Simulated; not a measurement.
# The substitutional impurity Sb_O in ThTi2O6 (C2/m) at charge −1, part 2 of 2

Aim: the structure, spin and electronic states of Sb_O in ThTi2O6 (C2/m) with charge −1. The model is a cell of 36 host atoms with 1 O taken out and 1 Sb put in.

Plane-wave PAW DFT, PBEsol and r2SCAN; relaxation and single points of a defect supercell at fixed charge in a uniform background.

So far: Starting point; Relaxation, PBEsol.

### Step 3. Single point

Level of this step: plane-wave PAW DFT, PBEsol; single point of a charged defect supercell on the structure relaxed with PBEsol.

Defect states can disperse in a cell of this size, so the energy is taken again at a 2×2×2 shifted mesh, on the relaxed structure. This run also reports how far each state near the gap is spread.

The sampling is now a 2×2×2 shifted mesh.

Input file qm1.point/input.yaml:

```yaml
crystal:
  checkpoint: "../qm1.relax.run"
  host: checkpoint
total_charge: -1
basis:
  ecutwfc: 420
  xc_grid: 2
hamiltonian:
  xc: pbesol
kpoints:
  mp_grid: { grid: [2, 2, 2], shift: [0.5, 0.5, 0.5] }
scf:
  occupations: { method: fermi_dirac, width: 0.01 }
  max_iter: 60
output:
  forces: true
  eigenvalues: true
  charged_corrections:
    epsilon: [[5.55, 0.0, 0.29], [0.0, 5.68, 0.0], [0.29, 0.0, 5.39]]
    static_epsilon: [[24.63, 0.0, 6.23], [0.0, 40.56, 0.0], [6.23, 0.0, 27.9]]
    defect_position: [0.436897, 0.160786, 0.563103]
  eigenstates: { localisation: true }
  populations: true
  band_densities: [{ bands: [v1, v1] }, { bands: [c1, c1] }]
  write_density: true
  write_potential: true
  volumetric_format: npy
checkpoint:
  read: "../qm1.relax.run"
  write: "../qm1.point.run"
  compress: false
  write_wavefunctions: false
  write_every: 100000
```

Started as:

```console
> dft run input.yaml --threads 4 --pin off --max-ram 7536MiB --backend cpu --events-out ev --progress --plain --runs-dir out
```

Numbers of over 12 decimals in the logs are rounded to 6 here.

The program printed:

```text
[...]
crystal.checkpoint: the structure is that of <dir>, a `relax` run, at its step 19: its result, under pbesol at a charge of -1 e; 36 atoms read, 0 with a starting moment; crystal.structure_sha256 for this input is
Th: projections on atomic orbitals take those of the free atom [Xe 4f14 5d10] 5f0 6s2 6p6 6d2 7s2, of charge +0.00 (hamiltonian.pseudopotentials.projection_atoms); [...]
[...]
Crystal: 36 atoms, lattice volume = 457.028 Å³
Basis set: ecut = 420 eV, 8965 PW (Γ), exchange–correlation on 108×120×144 points (8 copies of the dense FFT grid, shifted against one another)
Bands: 185, of which v1, the nominal top of the filled ones, is band 149 counted from 1 (148 counted from 0)
Symmetry: 1 space group operations
[...]
k-points: 4 of 8 (time reversal used)
[...]
SCF iter  11: F=-91365.803337 eV  HF=-91365.803337 eV  |F-HF|=2.30e-9  |Δ(HF+E_count)|=   1.69e-9  Δρ=1.58e-6  dr2=1.37e-8  ethr=3.36e-11  ⟨swp⟩=9.0  Hψ=4566  notcnv=0
SCF 1 converged in 11 iterations: F = -91365.803337 eV  dr2 = 1.37e-8
[...]
SCF converged after 11 iterations
Free energy (F): -91365.803337 eV
[...]
Internal energy: -91365.803337 eV  (E = F + TS)
E sigma→0 (E₀):  -91365.803337 eV
Fermi energy:    11.961582 eV
[...]
--- Forces (eV/Å), atoms counted from 1 ---
  atom   1  Th    -0.03757326     0.00098787    -0.00020177
  atom   2  Th     0.07583039     0.08537147     0.17784518
  [... 1 atom left out ...]
  atom   4  Th     0.02222337    -0.00086446     0.01535645
  atom   5  Ti    -0.39586392    -0.16482961     0.08212466
  [... 2 atoms left out ...]
  atom   8  Ti    -0.39346439     0.16494309     0.08013468
  [... 1 atom left out ...]
  atom  10  Ti    -0.03858066    -0.00303607     0.16829634
  [... 3 atoms left out ...]
  atom  14  Sb    -0.11313263     0.00020221    -0.27569702
  [... 2 atoms left out ...]
  atom  17  O      0.14696124    -0.00505086     0.06579068
  [... 2 atoms left out ...]
  atom  20  O      0.14622278     0.00495389     0.06472588
  atom  21  O      0.02417992    -0.06667468     0.04415656
  [... 2 atoms left out ...]
  atom  24  O      0.02363528     0.06736182     0.04470732
  [... 5 atoms left out ...]
  atom  30  O      0.10179942     0.00056135    -0.03876038
  [... 6 atoms left out ...]
  max |Σ_I F_I| component: 6.17e-5 eV/Å
[...]
F Makov-Payne    = n/a  (the rows are of the electrons' constant alone; dft place-levels tells what screens the charge)
[...]
--- Band table (eV) ---
[...]
[... further k-points left out ...]
--- Löwdin populations: 36 sites ---
  site symbol       q [e]
     0     Th     10.9699
     1     Th     11.0757
  [... 1 atom left out ...]
     3     Th     11.0215
     4     Ti     10.9238
  [... 2 atoms left out ...]
     7     Ti     10.9239
  [... 1 atom left out ...]
     9     Ti     10.7977
  [... 3 atoms left out ...]
    13     Sb     15.1441
  [... 2 atoms left out ...]
    16      O      6.6819
  [... 2 atoms left out ...]
    19      O      6.6818
    20      O      6.5415
  [... 2 atoms left out ...]
    23      O      6.5415
  [... 5 atoms left out ...]
    29      O      6.6084
  [... 6 atoms left out ...]
  spilling = 0.003333 (of n_electrons = 298.000000)
--- Band densities, each state counted as filled ---
  window                                       electrons  max residual (eV)  cut levels
  bands: [v1, v1]                               2.000000             2.8e-9           0
  bands: [c1, c1]                               2.000000             2.0e-4           0
```

It took 34 s on 4 threads of Arm Neoverse V1, shared host; peak memory 1.9 GiB.

Reading the cycles: dr2 is the Hartree energy of the density residual (eV), the measure of convergence; HF is the Harris–Foulkes estimate of the energy, which meets the free energy F at convergence.

Under PBEsol at a 2×2×2 shifted mesh the largest force component on this structure is 0.77 eV/Å, so it isn't at rest in these settings.

From eigenstates.tsv, first k-point; energies on the run's zero. The participation number counts the atoms that a state is spread over, of 36; bands count from 0.

| spin | band | energy (eV) | occupation | participation | largest share on | share |
| --- | --- | --- | --- | --- | --- | --- |
| both | 143 | 8.928 | 2.00 | 20.6 | O17 | 0.08 |
| both | 144 | 9.010 | 2.00 | 15.2 | O23 | 0.13 |
| both | 145 | 9.081 | 2.00 | 16.4 | O20 | 0.10 |
| both | 146 | 10.610 | 2.00 | 5.6 | Sb14 | 0.39 |
| both | 147 | 11.021 | 2.00 | 8.6 | Sb14 | 0.30 |
| both | 148 | 11.397 | 2.00 | 8.2 | Sb14 | 0.24 |
| both | 149 | 12.533 | 0.00 | 7.4 | Ti12 | 0.28 |
| both | 150 | 12.610 | 0.00 | 10.3 | Ti6 | 0.18 |
| both | 151 | 12.711 | 0.00 | 10.6 | Ti12 | 0.20 |
| both | 152 | 12.765 | 0.00 | 11.9 | Ti7 | 0.16 |
| both | 153 | 12.888 | 0.00 | 13.6 | Ti5 | 0.12 |

Under PBEsol at the first k-point of a 2×2×2 shifted mesh, the highest filled state is spread over 8 of 36 atoms, and the lowest empty one, 1.14 eV above it, is spread over 7 of 36 atoms.

Löwdin populations of the atoms near the centre, and their excess over far atoms of the same element, which can also hold differences between inequivalent host sites (the log counts sites from 0):

| atom | distance from the centre (Å) | electrons | excess |
| --- | --- | --- | --- |
| Sb14 | 1.40 | 15.144 | - |
| Ti10 | 2.29 | 10.798 | 0.064 |
| Ti5 | 2.30 | 10.924 | 0.190 |
| Ti8 | 2.30 | 10.924 | 0.190 |
| O21 | 2.58 | 6.541 | -0.043 |
| O24 | 2.58 | 6.541 | -0.043 |
| O30 | 2.61 | 6.608 | 0.024 |
| O17 | 2.61 | 6.682 | 0.097 |

Smooth density of the highest filled band in the bc plane at fractional x = 0.437, through the centre, with atoms of Th and O and Sb within 0.45 Å of it.

Values in Å⁻³, 13 rows by 16 columns, each cell a mean:
```
0.000 0.000 0.000 0.000 0.000 0.000 0.000 0.000 0.001 0.002 0.001 0.000 0.001 0.001 0.001 0.000
0.000 0.000 0.000 0.000 0.000 0.000 0.000 0.000 0.000 0.001 0.003 0.002 0.001 0.000 0.001 0.000
0.001 0.000 0.000 0.000 0.000 0.000 0.000 0.000 0.000 0.000 0.001 0.004 0.004 0.004 0.002 0.001
0.011 0.005 0.001 0.000 0.000 0.000 0.000 0.000 0.000 0.000 0.001 0.003 0.008 0.012 0.015 0.015
0.024 0.021 0.010 0.003 0.001 0.000 0.000 0.000 0.000 0.000 0.000 0.003 0.011 0.025 0.019 0.017
0.054 0.020 0.018 0.009 0.003 0.001 0.000 0.000 0.000 0.000 0.000 0.001 0.005 0.020 0.035 0.032
0.035 0.020 0.020 0.016 0.007 0.002 0.001 0.001 0.001 0.001 0.000 0.000 0.000 0.003 0.017 0.037
0.025 0.032 0.028 0.021 0.010 0.003 0.001 0.000 0.000 0.000 0.001 0.000 0.000 0.001 0.001 0.007
0.004 0.011 0.012 0.009 0.005 0.002 0.000 0.000 0.000 0.000 0.000 0.000 0.000 0.001 0.002 0.001
0.001 0.003 0.003 0.002 0.001 0.000 0.000 0.000 0.000 0.000 0.000 0.000 0.000 0.000 0.000 0.001
0.000 0.000 0.000 0.000 0.001 0.001 0.000 0.000 0.000 0.000 0.000 0.000 0.000 0.000 0.000 0.000
0.000 0.001 0.004 0.001 0.000 0.000 0.000 0.000 0.000 0.000 0.000 0.000 0.000 0.000 0.000 0.000
0.000 0.000 0.002 0.002 0.000 0.000 0.000 0.001 0.001 0.000 0.000 0.000 0.001 0.001 0.000 0.000
```
Columns run along b (8.8 Å), rows up along c (10.6 Å). Atoms in or near the plane, at fractional coordinates: Th at (0.52, 0.51), O at (0.16, 0.06), Sb at (0.00, 0.56).

Smooth density of the lowest empty band in the bc plane at fractional x = 0.437, through the centre, with atoms of Th and O and Sb within 0.45 Å of it.

Ten steps, logarithmic in the rise over the least value, from '0' (0.00 × 1e-2 Å⁻³) to '9' (2.89 × 1e-2 Å⁻³), each cell a mean:
```
0111145421124542100111000
0112223431124443100122100
1111112332024543211122201
3310001222113444332222212
4431011122102344333332212
3442013221111133333333332
2333112332111012233334443
3222211222111100123333333
2222221012222110023333233
4212222111232210002333235
5422333222234431001234324
3434443322335554210134443
2335555432334565321245543
1124566542223456421346653
3432356653123345652246764
6875235555212333454224564
7998513555421233233211233
6999732455431022211100112
4678741455432000110000012
2233431245443100000000012
1354200013433210000000000
0367510001222210000000000
0136741001122211000000000
0111464201234321000000000
```
Columns run along b (8.8 Å), rows up along c (10.6 Å). Atoms in or near the plane, at fractional coordinates: Th at (0.52, 0.51), O at (0.16, 0.06), Sb at (0.00, 0.56).

Electrostatic potential energy in the bc plane at fractional x = 0.437, through the centre, with atoms of Th and O and Sb within 0.45 Å of it. With pseudopotentials it is smooth inside the atoms' cores, unlike the true potential.

Values in eV, 13 rows by 16 columns, each cell a mean:
```
 15  15  14   9  11  13   8 -15 -43 -45 -21   6  13  13  13  14
 12  14  15  14  13  13  14  10  -7 -30 -33  -6   9  11   7   8
  7  11  14  14  13  14  14  15  13   8   3   3   8  12  11   8
 10  11  13  13   6  10  13  14  15  15  14  13  11   9   7   9
 -3   9  13  14  13   9   6   5   9  13  15  15  13   4 -11 -11
-14  -9   8  14  14   9  -4 -28 -26  -6   9  14  15  11  -5 -14
-11 -14  -4  11  14  13   5 -26 -46 -44 -19   7  13  14  12   0
  9   5   5  10  13  14  13   6 -17 -38 -39  -7   9  12  11  11
  7  10  13  14  13  13  14  14  11   5  -3   0   8  12  10   7
  6   6  11  14  14  14  14  15  16  15  14  12  12  13  13  11
 12   8  10  13  13  12  13  14  15  16  16  16  15  15  15  14
 13 -14 -23   2  13  11   6   5   9  13  15  16  16  16  16  16
 16   9 -20 -26   5  11   0 -23 -27  -8   8  14  15  16  16  16
```
Columns run along b (8.8 Å; values clipped at the 3rd and 97th percentile), rows up along c (10.6 Å). Atoms in or near the plane, at fractional coordinates: Th at (0.52, 0.51), O at (0.16, 0.06), Sb at (0.00, 0.56).

### Step 4. Single point on the relaxed structure, r2SCAN

r2SCAN on the same structure is run to see how far the result rests on the functional, though not on the errors that semilocal functionals share; the sampling changes too, to the zone centre alone, so differences hold both changes.

The sampling is now the zone centre alone.

Input file qm1.r2scan/input.yaml:

```yaml
crystal:
  checkpoint: "../qm1.relax.run"
  host: checkpoint
total_charge: -1
basis:
  ecutwfc: 500
  xc_grid: 2
hamiltonian:
  xc: r2scan
kpoints:
  mp_grid: { grid: [1, 1, 1] }
scf:
  occupations: { method: fermi_dirac, width: 0.01 }
  max_iter: 60
output:
  forces: true
  eigenvalues: true
  charged_corrections:
    epsilon: [[5.55, 0.0, 0.29], [0.0, 5.68, 0.0], [0.29, 0.0, 5.39]]
    static_epsilon: [[24.63, 0.0, 6.23], [0.0, 40.56, 0.0], [6.23, 0.0, 27.9]]
    defect_position: [0.436897, 0.160786, 0.563103]
checkpoint:
  write: "../qm1.r2scan.run"
  compress: false
  write_wavefunctions: false
  write_every: 100000
```

The program printed:

```text
[...]
Crystal: 36 atoms, lattice volume = 457.028 Å³
Basis set: ecut = 500 eV, 11599 PW (Γ), exchange–correlation on 120×144×160 points (8 copies of the dense FFT grid, shifted against one another)
Bands: 185, of which v1, the nominal top of the filled ones, is band 149 counted from 1 (148 counted from 0)
Symmetry: 1 space group operations
[...]
k-points: 1
[...]
SCF iter   1: F=—  HF=-92638.108487 eV  |F-HF|=—  |Δ(HF+E_count)|=         —  Δρ=2.42e-2  dr2=3.77e0  dr2_τ=2.16e0  ethr=1.77e-3  ⟨swp⟩=6.0  Hψ=690  notcnv=0  defer=15
[...]
SCF iter   3: F=—  HF=-92638.523265 eV  |F-HF|=—  |Δ(HF+E_count)|=   5.62e-2  Δρ=4.81e-3  dr2=1.23e-1  dr2_τ=5.71e-3  ethr=1.80e-4  ⟨swp⟩=3.0  Hψ=239  notcnv=0  defer=17
[...]
Fermi energy:    12.070363 eV
[...]
--- Forces (eV/Å), atoms counted from 1 ---
  atom   1  Th    -0.01660333     0.00101171    -0.02883481
  atom   2  Th    -0.03748509     0.01704319    -0.04399959
  [... 1 atom left out ...]
  atom   4  Th    -0.04098238    -0.00083390    -0.08470955
  atom   5  Ti    -0.01566047     0.05307955    -0.01453474
  [... 2 atoms left out ...]
  atom   8  Ti    -0.01477688    -0.05367198    -0.01402887
  [... 1 atom left out ...]
  atom  10  Ti     0.05853423    -0.00048401    -0.01505488
  [... 3 atoms left out ...]
  atom  14  Sb     0.04998349     0.00051779     0.20823593
  [... 2 atoms left out ...]
  atom  17  O      0.10200287    -0.03118112     0.07696722
  [... 2 atoms left out ...]
  atom  20  O      0.10213259     0.03273729     0.07708846
  atom  21  O     -0.13449468    -0.00897768    -0.01054916
  [... 2 atoms left out ...]
  atom  24  O     -0.13476616     0.00900814    -0.01042281
  [... 5 atoms left out ...]
  atom  30  O      0.04874404    -0.00027759    -0.12407641
  [... 6 atoms left out ...]
  max |Σ_I F_I| component: 2.40e-4 eV/Å
[...]
--- Band table (eV) ---
[...]
[key lines of the parts left out:]
SCF converged after 11 iterations
Free energy (F): -92638.511857 eV
```

Wall time 8.8 s (4 threads); peak memory 0.99 GiB.

Under r2SCAN at the zone centre alone the largest force component on this structure is 0.21 eV/Å, so it isn't at rest in these settings. Filled and empty levels lie 1.37 eV apart, against 1.12 eV under PBEsol at the same k-points.

From the caveats of place-levels on the PBEsol run of this state at a 2×2×2 shifted mesh, each cut to its opening words:

- charge −1: it parts from the run at its places by a charge that spreads by about 2 Å along one vector (1.2 Å or more is wide), by its potential at epsilon [[5.55, 0, [...]
- charge −1: its alignment with the host at atomic sites is doubtful: the mean over the far sites moves by -0.1288 eV from their farther parts to their nearer, more than [...]
- charge −1: the host's ions (past the first shell or, of a walk that freed a part, those that it held) aren't shown at rest: they stand up to 0.665 Å off their sites, 2.76 [...]
- charge −1: its sublattices stand up to 0.1914 Å off the host's, which by the two runs' forces adds about +0.08 eV to its energy against the host's, and moves the band [...]

### Step 5. Summary of results

```
charge                                                                 : −1
total moment                                                           : none, the run has no spin polarisation
energy gained in the first finished relaxation of this state as set up : 10.53 eV, from the randomly displaced start
largest displacement from the ideal sites (PBEsol)                     : 1.40 Å
neighbours of Sb14 (PBEsol)                                            : Ti 2.54, Ti 2.54, O 2.67, O 2.67, Ti 2.85, O 2.85 Å
move of Sb14 off its site                                              : 1.40 Å
highest filled state at the first k-point                              : spread over 8 of 36 atoms
lowest empty state at the first k-point                                : 1.14 eV above it, spread over 7 of 36 atoms
```

**Reading.** At charge −1 the cell relaxes by 10.53 eV from its start (a figure that depends in part on that start) in its first finished relaxation; after the last one (PBEsol) atoms stand up to 1.40 Å from the ideal sites; at the first k-point the highest filled state is spread over 8 of 36 atoms and the lowest empty one lies 1.14 eV above it. place-levels (PBEsol) holds charge −1 at 0 μB, and puts (0/−1) at 2.37 eV above the valence top, with a gap of 2.97 eV. The energy fell by 10.526 eV from the randomly displaced start; against the sites as typed, Sb14 ends farthest off, by 1.40 Å, once the mean shift is taken out. Sb14 ends 1.40 Å from where it was put, so the defect's name tells the start alone. Atoms in the farther half of the cell moved by 0.12 Å (median): the host may distort by itself, the coarse k-points may move its atoms, or the cell is too small for the defect's strain, so these moves and energies may not be those of an isolated defect. Under PBEsol at a 2×2×2 shifted mesh the largest force component on this structure is 0.77 eV/Å, so it isn't at rest in these settings. Against a neutral run at the same places, place-levels reads the difference in charge as wide (2.00 Å where it is widest against the cell, wide from 1.15 Å); the carrier so read can be that of either run. Limits: the images are only 7.6 Å apart; PBEsol makes the gap too small and tends to spread out bound carriers; spin–orbit coupling, which can matter with heavy atoms, is left out; force components of up to 0.77 eV/Å remain in a run at the final settings.

[Logs are printed without paths, hosts, clocks, repeated set-up lines and the standing remarks that a program may print on its own settings, such as how far it seeks lower states.]

[Hosts, paths, dates, database ids (printed as entryN), source tags and the programs' standing remarks are cut or masked in the printed files.]

[A defect's name tells the site on which it was built; relaxed atoms can leave that site.]

[For some hosts the program warned that the k-mesh of the response run may be too coarse for force constants and the static dielectric constant; such warnings are not shown here.]
